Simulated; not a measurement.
# CuO in P-1, not its usual structure: parallel and opposed starts, part 2 of 3

A self-consistent run ends on one state, which hangs on the start. Several orders of CuO in P-1, not its usual structure are therefore started and their energies compared.

Plane-wave spin-polarised DFT; first run at PBEsol with U = 6 eV on Cu d; each input names its own settings.

So far, largest site moment (μB): step 2 (start 1: ferro ++) 0.576.

### Step 3. Start 2: antiferro q=(1/2,1/2,1/2) +−+−

Level of this step: PBEsol with U = 6 eV on Cu d; plane-wave spin-polarised DFT, collinear, PAW, self-consistent single point; PAW set soft_1.

Wavevectors q are in fractions of the reciprocal vectors of the first cell as typed.

Opposed moments come next.

The shells start from the occupation matrices of the lowest run so far, in the hope that the orders share one orbital state.

The cell is doubled to 8 atoms to hold this order.

The input, input.yaml:

```yaml
crystal:
  lattice:
    - [5.7590019278, 0.0, 0.0]
    - [2.9185737219, 2.8792794796, 0.0]
    - [2.8969963502, 0.0172449008, 5.1763391994]
  atoms:
    - { symbol: Cu, position: [0.0, 0.0, 0.5], spin: 1.0 }
    - { symbol: Cu, position: [0.5, 0.0, 0.5], spin: -1.0 }
    - { symbol: Cu, position: [0.75, 0.5, 0.0], spin: 1.0 }
    - { symbol: Cu, position: [0.25, 0.5, 0.0], spin: -1.0 }
    - { symbol: O, position: [0.376567455, 0.99832822, 0.2501129] }
    - { symbol: O, position: [0.876567455, 0.99832822, 0.2501129] }
    - { symbol: O, position: [0.123432545, 0.00167178, 0.7498871] }
    - { symbol: O, position: [0.623432545, 0.00167178, 0.7498871] }
magnetization:
  spin_polarized: true
kpoints:
  mp_grid: { grid: [7, 9, 5] }
hamiltonian:
  xc: pbesol
  hubbard:
    occupation_matrices:
      a0_more:
        matrix:
          - [0.9951, 0.0, 0.0001, -0.0062, 0.0]
          - [0.0, 0.9878, 0.0, 0.0, 0.0001]
          - [0.0001, 0.0, 0.998, 0.0002, 0.0]
          - [-0.0062, 0.0, 0.0002, 0.9831, 0.0]
          - [0.0, 0.0001, 0.0, 0.0, 0.998]
      a0_less:
        matrix:
          - [0.9922, 0.0001, 0.0001, -0.0069, 0.0]
          - [0.0001, 0.4978, -0.0007, -0.0002, 0.0038]
          - [0.0001, -0.0007, 0.9958, 0.0002, 0.0]
          - [-0.0069, -0.0002, 0.0002, 0.9797, 0.0001]
          - [0.0, 0.0038, 0.0, 0.0001, 0.9939]
      a1_more:
        matrix:
          - [0.995, 0.0001, 0.0, 0.0062, -0.0002]
          - [0.0001, 0.998, -0.0001, -0.0002, 0.0]
          - [0.0, -0.0001, 0.9879, 0.0, 0.0001]
          - [0.0062, -0.0002, 0.0, 0.9832, 0.0004]
          - [-0.0002, 0.0, 0.0001, 0.0004, 0.998]
      a1_less:
        matrix:
          - [0.9922, 0.0001, 0.0002, 0.007, -0.0002]
          - [0.0001, 0.9957, -0.0074, -0.0002, 0.0001]
          - [0.0002, -0.0074, 0.4981, 0.0003, 0.0036]
          - [0.007, -0.0002, 0.0003, 0.9797, 0.0003]
          - [-0.0002, 0.0001, 0.0036, 0.0003, 0.9939]
    sites:
      - { site: 0, l: d, u_eff: 6.0, starting_ns: [{ spin: up, occupation_matrix: a0_more }, { spin: down, occupation_matrix: a0_less }] }
      - { site: 1, l: d, u_eff: 6.0, starting_ns: [{ spin: up, occupation_matrix: a0_less }, { spin: down, occupation_matrix: a0_more }] }
      - { site: 2, l: d, u_eff: 6.0, starting_ns: [{ spin: up, occupation_matrix: a1_more }, { spin: down, occupation_matrix: a1_less }] }
      - { site: 3, l: d, u_eff: 6.0, starting_ns: [{ spin: up, occupation_matrix: a1_less }, { spin: down, occupation_matrix: a1_more }] }
    projectors: ortho-atomic
  pseudopotentials: { kind: paw, paw: { folder: soft_1 }, xc_functional: pbe }
scf:
  occupations: { method: fermi_dirac, width: 0.05 }
  lower_state_search: "off"
checkpoint:
  write: ground.run
  compress: false
  write_wavefunctions: false
  write_every: 100000
```

The run is started by

```
> dft run input.yaml --threads 4 --pin off --max-ram 8192MiB --backend cpu --events-out ev --progress --plain --runs-dir out
```

Numbers of over 12 decimals in the logs are rounded to 6 here.

What it wrote:

```text
[...]
Crystal: 8 atoms, lattice volume = 85.833 Å³
Basis set: ecut = 420 eV, 1675 PW (Γ)
Bands: 63, of which v1, the nominal top of the filled ones, is band 50 counted from 1 (49 counted from 0)
Symmetry: 1 space group operations
[...]
k-points: 158 of 315 (time reversal used)
[...]
Starting moments: Σ|m| = 4 μB on 4 of 8 sites
Starting magnetic order: antiferromagnet; a translation exchanges its spin sublattices: spin-degenerate at every k-point
[...]
iter 1 solved again at ethr=8.12e-4 eV; its pass at ethr=3.10e-3 eV (dr2=8.12e-1 eV) is discarded
[...]
SCF iter   2: F=—  HF=-28587.863223 eV  |F-HF|=—  |Δ(HF+E_count)|=   4.64e-1  Δρ=4.06e-2 (↑4.06e-2 ↓4.06e-2)  dr2=4.55e-1  dr2_m=8.35e-1  M=0.000 μB ∫|m|=2.792 μB  β_m=0.30  ethr=8.12e-4  ⟨swp⟩=2.0  Hψ=12008  notcnv=0  defer=1
[...]
spin=Collinear: Resta preconditioning applied to the charge; magnetization (m = ρ↑ − ρ↓) channel mixes plain (no charge-response kernel on spin).
SCF iter   3: F=—  HF=-28588.196348 eV  |F-HF|=—  |Δ(HF+E_count)|=   3.33e-1  Δρ=2.91e-2 (↑2.91e-2 ↓2.91e-2)  dr2=2.71e-1  dr2_m=4.14e-1  M=0.000 μB ∫|m|=2.825 μB  β_m=0.30  ethr=4.55e-4  ⟨swp⟩=2.0  Hψ=12449  notcnv=0  defer=1051
[...]
SCF iter  12: F=—  HF=-28588.569741 eV  |F-HF|=—  |Δ(HF+E_count)|=   6.42e-4  Δρ=6.25e-5 (↑6.25e-5 ↓6.25e-5)  dr2=6.96e-6  dr2_m=7.04e-7  M=0.000 μB ∫|m|=2.875 μB  β_m=0.30  ethr=4.56e-10  ⟨swp⟩=3.6  Hψ=23133  notcnv=0  defer=1057
[...]
spin-set hold released at iteration 12 (settled: charge residual and site-moment steps within their bounds): the magnetisation degrees of freedom join the quasi-Newton model from the next iteration; the mixer history was flushed
SCF iter  13: F=—  HF=-28588.570077 eV  |F-HF|=—  |Δ(HF+E_count)|=   3.36e-4  Δρ=6.20e-5 (↑6.20e-5 ↓6.20e-5)  dr2=6.36e-6  dr2_m=1.03e-6  M=0.000 μB ∫|m|=2.875 μB  β_m=0.65  ethr=4.56e-10  ⟨swp⟩=2.0  Hψ=16875  notcnv=0  defer=1057
[...]
SCF iter  17: F=-28588.570435 eV  HF=-28588.570436 eV  |F-HF|=1.04e-8  |Δ(HF+E_count)|=   7.97e-7  Δρ=5.64e-6 (↑5.64e-6 ↓5.64e-6)  dr2=4.41e-8  dr2_m=4.48e-9  M=0.000 μB ∫|m|=2.877 μB  ethr=1.00e-10  ⟨swp⟩=1.0  Hψ=27426  notcnv=0
SCF 1 converged in 17 iterations: F = -28588.570435 eV  dr2 = 4.41e-8
[...]
SCF converged after 17 iterations
Magnetization: 0.0000 μB (50.0000 up, 50.0000 down)
Absolute magnetization: 2.8719 μB (∫|ρ↑−ρ↓|, with the PAW one-centre terms)
[...]
Per-site moments (μB) at R_I (Å): [(0.536659, 0.798357), (-0.536659, 0.798357), (0.536453, 0.798600), (-0.536453, 0.798600), (-6.370260383729712e-5, 0.798357), (6.370260383729858e-5, 0.798357), (-0.000336766, 0.798357), (0.000336766, 0.798357)]
Free energy (F): -28588.570435 eV
[...]
Internal energy: -28588.570026 eV  (E = F + TS)
E sigma→0 (E₀):  -28588.570231 eV
Entropy (-TS):   -0.000410 eV (-0.051 meV/atom)
Fermi energy:    10.569443 eV
[...]
--- Specified on-site occupations, and those of the state reported ---
  electrons in the specified blocks: 37.6862 specified, 37.7307 found
  site 2 (l=d) ↓: largest change of an orbital's occupation 0.0139; electrons 4.4596 specified, 4.4790 found; spectral distance 0.0142
  site 3 (l=d) ↑: largest change of an orbital's occupation 0.0139; electrons 4.4596 specified, 4.4790 found; spectral distance 0.0142
[...]
Occupation matrices written to <dir>
```

The job ended after 37 s (4 threads of Arm Neoverse V2, shared host; peak memory 1.3 GiB; 2.4 min of CPU time).

Site moment by atom:

| atom | site moment (μB) |
| --- | --- |
| Cu1 | 0.537 |
| Cu2 | -0.537 |
| Cu3 | 0.536 |
| Cu4 | -0.536 |
| O5 | 0.000 |
| O6 | 0.000 |
| O7 | 0.000 |
| O8 | 0.000 |

The run ends antiferromagnetic, with moments up to 0.537 μB, 25.9 meV an atom below the first run in free energy.

### Step 4. Start 3: antiferro +−

The density is converged from the given moments; the state reached depends on that start.

To compare like with like, the orbital state of the lowest run so far is carried over.

The input, input.yaml:

```yaml
crystal:
  lattice:
    - [2.8795009639, 0.0, 0.0]
    - [0.039072758, 2.8792794796, 0.0]
    - [0.0174953863, 0.0172449008, 5.1763391994]
  atoms:
    - { symbol: Cu, position: [0.5, 0.0, 0.5], spin: 1.0 }
    - { symbol: Cu, position: [0.0, 0.5, 0.0], spin: -1.0 }
    - { symbol: O, position: [0.00157603, 0.99832822, 0.2501129] }
    - { symbol: O, position: [0.99842397, 0.00167178, 0.7498871] }
magnetization:
  spin_polarized: true
kpoints:
  mp_grid: { grid: [10, 10, 6] }
hamiltonian:
  xc: pbesol
  hubbard:
    occupation_matrices:
      a0_more:
        matrix:
          - [0.9943, 0.0, 0.0001, -0.0063, 0.0]
          - [0.0, 0.9833, 0.0001, 0.0, 0.0001]
          - [0.0001, 0.0001, 0.9971, 0.0002, 0.0]
          - [-0.0063, 0.0, 0.0002, 0.9827, 0.0]
          - [0.0, 0.0001, 0.0, 0.0, 0.9963]
      a0_less:
        matrix:
          - [0.9938, 0.0001, 0.0001, -0.0074, 0.0]
          - [0.0001, 0.5116, -0.0005, -0.0001, 0.0035]
          - [0.0001, -0.0005, 0.997, 0.0002, 0.0]
          - [-0.0074, -0.0001, 0.0002, 0.9801, 0.0001]
          - [0.0, 0.0035, 0.0, 0.0001, 0.9961]
      a1_more:
        matrix:
          - [0.9943, 0.0001, 0.0, 0.0063, -0.0002]
          - [0.0001, 0.9971, -0.0001, -0.0001, 0.0]
          - [0.0, -0.0001, 0.9834, 0.0, 0.0001]
          - [0.0063, -0.0001, 0.0, 0.9828, 0.0003]
          - [-0.0002, 0.0, 0.0001, 0.0003, 0.9963]
      a1_less:
        matrix:
          - [0.9938, 0.0001, 0.0002, 0.0075, -0.0002]
          - [0.0001, 0.9969, -0.0071, -0.0002, 0.0001]
          - [0.0002, -0.0071, 0.512, 0.0002, 0.0034]
          - [0.0075, -0.0002, 0.0002, 0.9802, 0.0004]
          - [-0.0002, 0.0001, 0.0034, 0.0004, 0.9961]
    sites:
      - { site: 0, l: d, u_eff: 6.0, starting_ns: [{ spin: up, occupation_matrix: a0_more }, { spin: down, occupation_matrix: a0_less }] }
      - { site: 1, l: d, u_eff: 6.0, starting_ns: [{ spin: up, occupation_matrix: a1_less }, { spin: down, occupation_matrix: a1_more }] }
    projectors: ortho-atomic
  pseudopotentials: { kind: paw, paw: { folder: soft_1 }, xc_functional: pbe }
scf:
  occupations: { method: fermi_dirac, width: 0.05 }
  lower_state_search: "off"
checkpoint:
  write: ground.run
  compress: false
  write_wavefunctions: false
  write_every: 100000
```

What it wrote:

```text
[...]
Crystal: 4 atoms, lattice volume = 42.916 Å³
Basis set: ecut = 420 eV, 827 PW (Γ)
Bands: 32, of which v1, the nominal top of the filled ones, is band 25 counted from 1 (24 counted from 0)
Symmetry: 2 space group operations
[...]
k-points: 304 of 600
[...]
Starting moments: Σ|m| = 2 μB on 2 of 4 sites
[...]
Free energy (F): -14294.257683 eV
[...]
Internal energy: -14294.253654 eV  (E = F + TS)
E sigma→0 (E₀):  -14294.255669 eV
Entropy (-TS):   -0.004029 eV (-1.007 meV/atom)
Fermi energy:    10.593051 eV
[...]
--- Specified on-site occupations, and those of the state reported ---
  electrons in the specified blocks: 18.8652 specified, 18.8512 found
[...]
Occupation matrices written to <dir>
[key lines of the parts left out:]
SCF converged after 22 iterations
Magnetization: -0.0004 μB (24.9998 up, 25.0002 down)
```

The job ended after 18 s (4 threads; peak memory 0.88 GiB).

Site moment by atom:

| atom | site moment (μB) |
| --- | --- |
| Cu1 | 0.530 |
| Cu2 | -0.530 |
| O3 | 0.000 |
| O4 | 0.000 |

The run ends antiferromagnetic, with moments up to 0.530 μB, 19.0 meV an atom below the first run in free energy.

### Step 5. Start 4: antiferro q=(0,1/2,1/2) +−+−

The density is converged from the given moments; the state reached depends on that start.

The shells start from the occupation matrices of the lowest run so far, in the hope that the orders share one orbital state.

This order needs a doubled cell of 8 atoms.

Edit input.yaml of step 4 so:

```diff
@@ -3,9 +3,13 @@
     - [2.8795009639, 0.0, 0.0]
-    - [0.039072758, 2.8792794796, 0.0]
-    - [0.0174953863, 0.0172449008, 5.1763391994]
+    - [0.078145516, 5.7585589592, 0.0]
+    - [0.0565681443, 2.8965243804, 5.1763391994]
   atoms:
-    - { symbol: Cu, position: [0.5, 0.0, 0.5], spin: 1.0 }
-    - { symbol: Cu, position: [0.0, 0.5, 0.0], spin: -1.0 }
-    - { symbol: O, position: [0.00157603, 0.99832822, 0.2501129] }
-    - { symbol: O, position: [0.99842397, 0.00167178, 0.7498871] }
+    - { symbol: Cu, position: [0.5, 0.75, 0.5], spin: 1.0 }
+    - { symbol: Cu, position: [0.5, 0.25, 0.5], spin: -1.0 }
+    - { symbol: Cu, position: [0.0, 0.25, 0.0], spin: 1.0 }
+    - { symbol: Cu, position: [0.0, 0.75, 0.0], spin: -1.0 }
+    - { symbol: O, position: [0.00157603, 0.37410766, 0.2501129] }
+    - { symbol: O, position: [0.00157603, 0.87410766, 0.2501129] }
+    - { symbol: O, position: [0.99842397, 0.62589234, 0.7498871] }
+    - { symbol: O, position: [0.99842397, 0.12589234, 0.7498871] }
 magnetization:
@@ -13,3 +17,3 @@
 kpoints:
-  mp_grid: { grid: [10, 10, 6] }
+  mp_grid: { grid: [9, 6, 5] }
 hamiltonian:
@@ -48,3 +52,5 @@
       - { site: 0, l: d, u_eff: 6.0, starting_ns: [{ spin: up, occupation_matrix: a0_more }, { spin: down, occupation_matrix: a0_less }] }
-      - { site: 1, l: d, u_eff: 6.0, starting_ns: [{ spin: up, occupation_matrix: a1_less }, { spin: down, occupation_matrix: a1_more }] }
+      - { site: 1, l: d, u_eff: 6.0, starting_ns: [{ spin: up, occupation_matrix: a0_less }, { spin: down, occupation_matrix: a0_more }] }
+      - { site: 2, l: d, u_eff: 6.0, starting_ns: [{ spin: up, occupation_matrix: a1_more }, { spin: down, occupation_matrix: a1_less }] }
+      - { site: 3, l: d, u_eff: 6.0, starting_ns: [{ spin: up, occupation_matrix: a1_less }, { spin: down, occupation_matrix: a1_more }] }
     projectors: ortho-atomic
```

What it wrote:

```text
[...]
Crystal: 8 atoms, lattice volume = 85.833 Å³
Basis set: ecut = 420 eV, 1669 PW (Γ)
Bands: 63, of which v1, the nominal top of the filled ones, is band 50 counted from 1 (49 counted from 0)
Symmetry: 2 space group operations
[...]
k-points: 136 of 270
[...]
Starting moments: Σ|m| = 4 μB on 4 of 8 sites
[...]
Free energy (F): -28588.561592 eV
[...]
Internal energy: -28588.560094 eV  (E = F + TS)
E sigma→0 (E₀):  -28588.560843 eV
Entropy (-TS):   -0.001499 eV (-0.187 meV/atom)
Fermi energy:    10.616085 eV
[...]
--- Specified on-site occupations, and those of the state reported ---
  electrons in the specified blocks: 37.7304 specified, 37.7197 found
[...]
Occupation matrices written to <dir>
[key lines of the parts left out:]
SCF converged after 20 iterations
Magnetization: 0.0000 μB (50.0000 up, 50.0000 down)
```

Wall time 18 s (4 threads); peak memory 1.2 GiB; 69 s of CPU time.

The run ends antiferromagnetic, with moments up to 0.546 μB, 24.8 meV an atom below the first run in free energy.

[end of part 2 of 3]

[Logs and program files are shortened in this print: banners, set-up blocks, solver, clock and traceback lines can be left out without a mark of their own.]

[Logs are printed without paths, hosts, clocks, repeated set-up lines and the standing remarks that a program may print on its own settings, such as how far it seeks lower states.]

[Hosts, paths, dates, database ids (printed as entryN), source tags and the programs' standing remarks are cut or masked in the printed files.]

[Where a cell is said to come from a database of computed structures, the database is the Materials Project.]
